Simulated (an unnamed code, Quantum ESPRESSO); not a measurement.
# AlN (Fm-3m): converging a phonon run

Which settings are enough for the phonons of AlN (Fm-3m)?

Program: Quantum ESPRESSO 7.5. Level of theory: DFT LDA, scalar-relativistic, plane waves, PseudoDojo norm-conserving pseudopotentials. Results are calculated unless marked as measured.

**1. The starting structure**

The structure is cubic, space group Fm-3m (No. 225). The conventional cell has a = 4.069 Å, b = 4.069 Å, c = 4.069 Å, α = 90.00°, β = 90.00°, γ = 90.00°. Nearest to Al lie 6 N at 2.03 Å. N has 6 Al at 2.03 Å nearest. Farther neighbours and most contacts between anions are not listed.

As a file:

```cif
data_structure
_symmetry_space_group_name_H-M 'Fm-3m'
_symmetry_Int_Tables_number 225
_cell_length_a 4.0690
_cell_length_b 4.0690
_cell_length_c 4.0690
_cell_angle_alpha 90.000
_cell_angle_beta 90.000
_cell_angle_gamma 90.000
_cell_volume 67.37
loop_
_atom_site_label
_atom_site_type_symbol
_atom_site_symmetry_multiplicity
_atom_site_Wyckoff_symbol
_atom_site_fract_x
_atom_site_fract_y
_atom_site_fract_z
_atom_site_occupancy
Al1 Al 4 b 0.00000 0.50000 0.00000 1
N1 N 4 a 0.00000 0.00000 0.00000 1
```

**2. A first look**

A cheap run with smearing and empty bands tells whether the crystal has a gap, which decides between fixed occupations and smearing later on.

probe.in reads:

```
&CONTROL
  calculation = 'scf'
  prefix      = 'x'
  outdir      = './tmp'
  pseudo_dir  = './pseudo'
  tprnfor     = .true.
  tstress     = .true.
  verbosity   = 'high'
/
&SYSTEM
  ibrav       = 2
  celldm(1)   = 7.68936363
  nat         = 2
  ntyp        = 2
  ecutwfc     = 84.0
  occupations = 'smearing'
  smearing    = 'gaussian'
  degauss     = 0.01
/
&ELECTRONS
  conv_thr         = 1.0d-07
  mixing_beta      = 0.7
  electron_maxstep = 100
/
ATOMIC_SPECIES
 Al     26.9815  Al.upf
 N      14.0070  N.upf
ATOMIC_POSITIONS crystal
 Al     0.500000000   0.500000000   0.500000000
 N      0.000000000   0.000000000   0.000000000
K_POINTS automatic
 8 8 8 0 0 0
```

On the command line:

```sh
> OMP_NUM_THREADS=1 mpirun -n 2 pw.x -nk 2 -in probe.in > probe.out
```

Output:

```text
[banners, grids, parts of the stress and lines that vanish by symmetry left out]
Program PWSCF v.7.5
     bravais-lattice index     =            2
     lattice parameter (alat)  =       7.6894  a.u.
[...]
kinetic-energy cutoff     =      84.0000  Ry
     charge density cutoff     =     336.0000  Ry
     scf convergence threshold =      1.0E-07
[...]
Exchange-correlation= SLA  PW   NOGX NOGC
                           (   1   4   0   0   0   0   0)
[...]
48 Sym. Ops., with inversion, found
[...]
(     0          1          0      )
                  (     0          0          1      )
[...]
(  0.0000000  1.0000000  0.0000000 )
                  (  0.0000000  0.0000000  1.0000000 )
[...]
(     1          0         -1      )
                  (     0          0         -1      )
[...]
(  0.0000000 -1.0000000  0.0000000 )
[...]
(     0          1         -1      )
                  (     0          1          0      )
[...]
( -1.0000000  0.0000000  0.0000000 )
                  (  0.0000000  1.0000000  0.0000000 )
[...]
number of k points=    29  Gaussian smearing, width (Ry)=  0.0100
[...]
End of self-consistent calculation
[...]
the Fermi energy is    12.6453 ev
!    total energy              =     -25.67091332 Ry
[...]
convergence has been achieved in   8 iterations
[...]
atom    1 type  1   force =     0.00000000    0.00000000   -0.00000000
     atom    2 type  2   force =     0.00000000    0.00000000    0.00000000
[...]
Total force =     0.000000     Total SCF correction =     0.000000
[...]
total   stress  (Ry/bohr**3)                   (kbar)     P=     -122.34
[...]
XML data file, charge density, pseudopotentials, collected wavefunctions

   JOB DONE.
```

Elapsed: 4.8 s, on 2 MPI ranks of Arm Neoverse N1, shared host.

This step gave:

```yaml
volume_per_atom: 8.421 Å³
pressure: -12.23 GPa
gap_on_the_k_mesh: 4.303 eV
```

A gap of 4.3 eV opens on this mesh, so the crystal is taken as an insulator; the start stands at -12 GPa.

**3. Relaxing the cell and atoms**

Frequencies change by per cents with a per cent of volume, so the structure is first brought to rest at this level of theory.

relax.in reads:

```
&CONTROL
  calculation   = 'vc-relax'
  prefix        = 'x'
  outdir        = './tmp'
  pseudo_dir    = './pseudo'
  tprnfor       = .true.
  tstress       = .true.
  forc_conv_thr = 2.0d-05
  etot_conv_thr = 1.0d-07
  nstep         = 40
/
&SYSTEM
  ibrav       = 2
  celldm(1)   = 7.68936363
  nat         = 2
  ntyp        = 2
  ecutwfc     = 84.0
  occupations = 'fixed'
  nbnd        = 6
/
&ELECTRONS
  conv_thr         = 1.0d-11
  mixing_beta      = 0.7
  electron_maxstep = 100
/
&IONS
/
&CELL
  press_conv_thr = 0.1
/
ATOMIC_SPECIES
 Al     26.9815  Al.upf
 N      14.0070  N.upf
ATOMIC_POSITIONS crystal
 Al     0.500000000   0.500000000   0.500000000
 N      0.000000000   0.000000000   0.000000000
K_POINTS automatic
 8 8 8 0 0 0
```

On the command line:

```sh
> OMP_NUM_THREADS=1 mpirun -n 2 pw.x -nk 2 -in relax.in > relax.out
```

Output:

```text
[banners, grids, parts of the stress and lines that vanish by symmetry left out]
[banner, memory and clock lines left out]
Program PWSCF v.7.5

[...]
kinetic-energy cutoff     =      84.0000  Ry
     charge density cutoff     =     336.0000  Ry
     scf convergence threshold =      1.0E-11
[...]
energy convergence thresh.=      1.0E-07
     force convergence thresh. =      2.0E-05
     press convergence thresh. =      1.0E-01
     Exchange-correlation= SLA  PW   NOGX NOGC
                           (   1   4   0   0   0   0   0)
[...]
48 Sym. Ops., with inversion, found
[...]
number of k points=    29
[...]
End of self-consistent calculation
[...]
highest occupied, lowest unoccupied level (ev):    10.6355   14.9388
!    total energy              =     -25.67091333 Ry
[...]
convergence has been achieved in  13 iterations
[...]
atom    1 type  1   force =    -0.00000000   -0.00000000    0.00000000
     atom    2 type  2   force =     0.00000000    0.00000000    0.00000000
     Total force =     0.000000     Total SCF correction =     0.000000
[...]
total   stress  (Ry/bohr**3)                   (kbar)     P=     -122.03
[...]
number of bfgs steps    =   0
[...]
CELL_PARAMETERS (alat=  7.68936363)
[...]
ATOMIC_POSITIONS (crystal)
Al               0.5000000000        0.5000000000        0.5000000000
N                0.0000000000        0.0000000000        0.0000000000
[...]
New effective cutoffs (rho, wfc):  348.14   87.59
[...]
End of self-consistent calculation
[...]
highest occupied, lowest unoccupied level (ev):    11.5298   16.4373
!    total energy              =     -25.67303946 Ry
[...]
convergence has been achieved in  12 iterations
[...]
atom    1 type  1   force =     0.00000000    0.00000000    0.00000000
     atom    2 type  2   force =     0.00000000   -0.00000000   -0.00000000
     Total force =     0.000000     Total SCF correction =     0.000000
[...]
total   stress  (Ry/bohr**3)                   (kbar)     P=       40.18
[...]
number of bfgs steps    =   1
[...]
CELL_PARAMETERS (alat=  7.68936363)
[...]
ATOMIC_POSITIONS (crystal)
Al               0.5000000000        0.5000000000        0.5000000000
N               -0.0000000000       -0.0000000000       -0.0000000000
[...]
New effective cutoffs (rho, wfc):  344.63   86.71
[...]
End of self-consistent calculation
[...]
highest occupied, lowest unoccupied level (ev):    11.3091   16.0673
!    total energy              =     -25.67324409 Ry
[...]
convergence has been achieved in   9 iterations
[...]
atom    1 type  1   force =     0.00000000    0.00000000    0.00000000
     atom    2 type  2   force =     0.00000000   -0.00000000    0.00000000
     Total force =     0.000000     Total SCF correction =     0.000000
[...]
total   stress  (Ry/bohr**3)                   (kbar)     P=       -2.84
[...]
number of bfgs steps    =   2
[...]
CELL_PARAMETERS (alat=  7.68936363)
[...]
ATOMIC_POSITIONS (crystal)
[...]
New effective cutoffs (rho, wfc):  344.86   86.76
[...]
End of self-consistent calculation
[...]
highest occupied, lowest unoccupied level (ev):    11.3237   16.0918
!    total energy              =     -25.67324517 Ry
[...]
convergence has been achieved in   8 iterations
[...]
atom    1 type  1   force =     0.00000000    0.00000000    0.00000000
     atom    2 type  2   force =    -0.00000000   -0.00000000    0.00000000
     Total force =     0.000000     Total SCF correction =     0.000000
[...]
total   stress  (Ry/bohr**3)                   (kbar)     P=       -0.06
[...]
number of bfgs steps    =   3
[...]
small trust_radius: resetting bfgs history
[...]
CELL_PARAMETERS (alat=  7.68936363)
[...]
ATOMIC_POSITIONS (crystal)
[...]
New effective cutoffs (rho, wfc):  344.87   86.77
[...]
End of self-consistent calculation
[...]
highest occupied, lowest unoccupied level (ev):    11.3241   16.0925
!    total energy              =     -25.67324517 Ry
[...]
convergence has been achieved in   5 iterations
[...]
atom    1 type  1   force =     0.00000000    0.00000000    0.00000000
     atom    2 type  2   force =     0.00000000    0.00000000    0.00000000
     Total force =     0.000000     Total SCF correction =     0.000000
[...]
total   stress  (Ry/bohr**3)                   (kbar)     P=        0.02
[...]
bfgs converged in   5 scf cycles and   4 bfgs steps
[...]
End of BFGS Geometry Optimization
     Final enthalpy           =     -25.6732451748 Ry
     File ./tmp/x.bfgs deleted, as requested
[...]
CELL_PARAMETERS (alat=  7.68936363)
[...]
ATOMIC_POSITIONS (crystal)
Al               0.5000000000        0.5000000000        0.5000000000
N                0.0000000000        0.0000000000       -0.0000000000
[...]
Final scf calculation at the relaxed structure.
[...]
kinetic-energy cutoff     =      84.0000  Ry
     charge density cutoff     =     336.0000  Ry
     scf convergence threshold =      1.0E-13
[...]
press convergence thresh. =      1.0E-01
     Exchange-correlation= SLA  PW   NOGX NOGC
                           (   1   4   0   0   0   0   0)
[...]
48 Sym. Ops., with inversion, found
[...]
number of k points=    29
[...]
c_bands:  1 eigenvalues not converged
     c_bands:  1 eigenvalues not converged
     c_bands:  1 eigenvalues not converged
     c_bands:  1 eigenvalues not converged
     c_bands:  1 eigenvalues not converged
     c_bands:  1 eigenvalues not converged
     c_bands:  1 eigenvalues not converged
[...]
End of self-consistent calculation
[...]
highest occupied, lowest unoccupied level (ev):    11.3241   16.0925
!    total energy              =     -25.67323952 Ry
[...]
convergence has been achieved in  16 iterations
[...]
atom    1 type  1   force =    -0.00000000   -0.00000000    0.00000000
     atom    2 type  2   force =     0.00000000    0.00000000    0.00000000
     Total force =     0.000000     Total SCF correction =     0.000000
[...]
total   stress  (Ry/bohr**3)                   (kbar)     P=       -0.07
[...]
XML data file, charge density, pseudopotentials, collected wavefunctions
```

Run time: 22 s. Hardware: 2 MPI ranks; 40 s of CPU time.

Relaxation path:

| step | energy less that of the first step (eV) | largest force (eV/Å) | pressure (GPa) | volume (Å³) |
| --- | --- | --- | --- | --- |
| 1 | 0.0000 | 0.0000 | -12.20 | 16.84 |
| 2 | -0.0289 | 0.0000 | 4.02 | 15.82 |
| 3 | -0.0317 | 0.0000 | -0.28 | 16.06 |
| 4 | -0.0317 | 0.0000 | -0.01 | 16.04 |
| 5 | -0.0317 | 0.0000 | 0.00 | 16.04 |
| 6 | -0.0316 | 0.0000 | -0.01 | 16.04 |

| conventional cell, symmetrised | before | after | change |
| --- | --- | --- | --- |
| a (Å) | 4.069 | 4.004 | -1.6 % |
| b (Å) | 4.069 | 4.004 | -1.6 % |
| c (Å) | 4.069 | 4.004 | -1.6 % |
| volume (Å³/atom) | 8.42 | 8.02 | -4.8 % |

Final coordinates:

```xyz
2
Lattice="-2.0018 0.0000 2.0018 0.0000 2.0018 2.0018 -2.0018 2.0018 0.0000" Properties=species:S:1:pos:R:3 pbc="T T T"
Al   -2.0018    2.0018    2.0018
N     0.0000    0.0000    0.0000
```

The last row of the table of steps is pw.x's closing run on a basis chosen anew for the final cell, so its energy can jump.

This step gave:

| Quantity | Value |
| --- | --- |
| volume per atom | 8.021 Å³ |
| pressure | -0.007000 GPa |
| gap on the k-mesh | 4.768 eV |

The volume changes by -4.8 % from the cell with which this run began.

**4. Self-consistent run for the response**

Perturbation theory inherits every error of the wavefunctions, so the threshold is set near the limit of the arithmetic. With a gap, occupations are fixed, which also allows the response to an electric field.

scf.in reads:

```
&CONTROL
  calculation = 'scf'
  prefix      = 'x'
  outdir      = './tmp'
  pseudo_dir  = './pseudo'
  tprnfor     = .true.
  tstress     = .true.
/
&SYSTEM
  ibrav       = 2
  celldm(1)   = 7.56554135
  nat         = 2
  ntyp        = 2
  ecutwfc     = 84.0
  occupations = 'fixed'
  nbnd        = 6
/
&ELECTRONS
  conv_thr         = 1.0d-12
  mixing_beta      = 0.7
  electron_maxstep = 100
/
ATOMIC_SPECIES
 Al     26.9815  Al.upf
 N      14.0070  N.upf
ATOMIC_POSITIONS crystal
 Al     0.500000000   0.500000000   0.500000000
 N      0.000000000   0.000000000   0.000000000
K_POINTS automatic
 8 8 8 0 0 0
```

On the command line:

```sh
> OMP_NUM_THREADS=1 mpirun -n 2 pw.x -nk 2 -in scf.in > scf.out
```

Output:

```text
[banners, grids, parts of the stress and lines that vanish by symmetry left out]
[banner, memory and clock lines left out]
Program PWSCF v.7.5

[...]
kinetic-energy cutoff     =      84.0000  Ry
     charge density cutoff     =     336.0000  Ry
     scf convergence threshold =      1.0E-12
[...]
Exchange-correlation= SLA  PW   NOGX NOGC
                           (   1   4   0   0   0   0   0)
[...]
48 Sym. Ops., with inversion, found
[...]
number of k points=    29
[...]
End of self-consistent calculation
[...]
highest occupied, lowest unoccupied level (ev):    11.3241   16.0925
!    total energy              =     -25.67323952 Ry
[...]
convergence has been achieved in  19 iterations
[...]
atom    1 type  1   force =    -0.00000000    0.00000000   -0.00000000
     atom    2 type  2   force =     0.00000000    0.00000000    0.00000000
     Total force =     0.000000     Total SCF correction =     0.000000
[...]
total   stress  (Ry/bohr**3)                   (kbar)     P=       -0.07
[...]
XML data file, charge density, pseudopotentials, collected wavefunctions
```

Elapsed: 7.1 s, on 2 MPI ranks.

The cell stands at -0.0070 GPa, close enough for phonons.

(Continued in part 2 of 5.)

[Host names and launcher messages were left out of these logs when they were recorded.]

[Logs are printed without paths, hosts, clocks, repeated set-up lines and the standing remarks that a program may print on its own settings, such as how far it seeks lower states.]

[Hosts, paths, dates, database ids (printed as entryN), source tags and the programs' standing remarks are cut or masked in the printed files.]
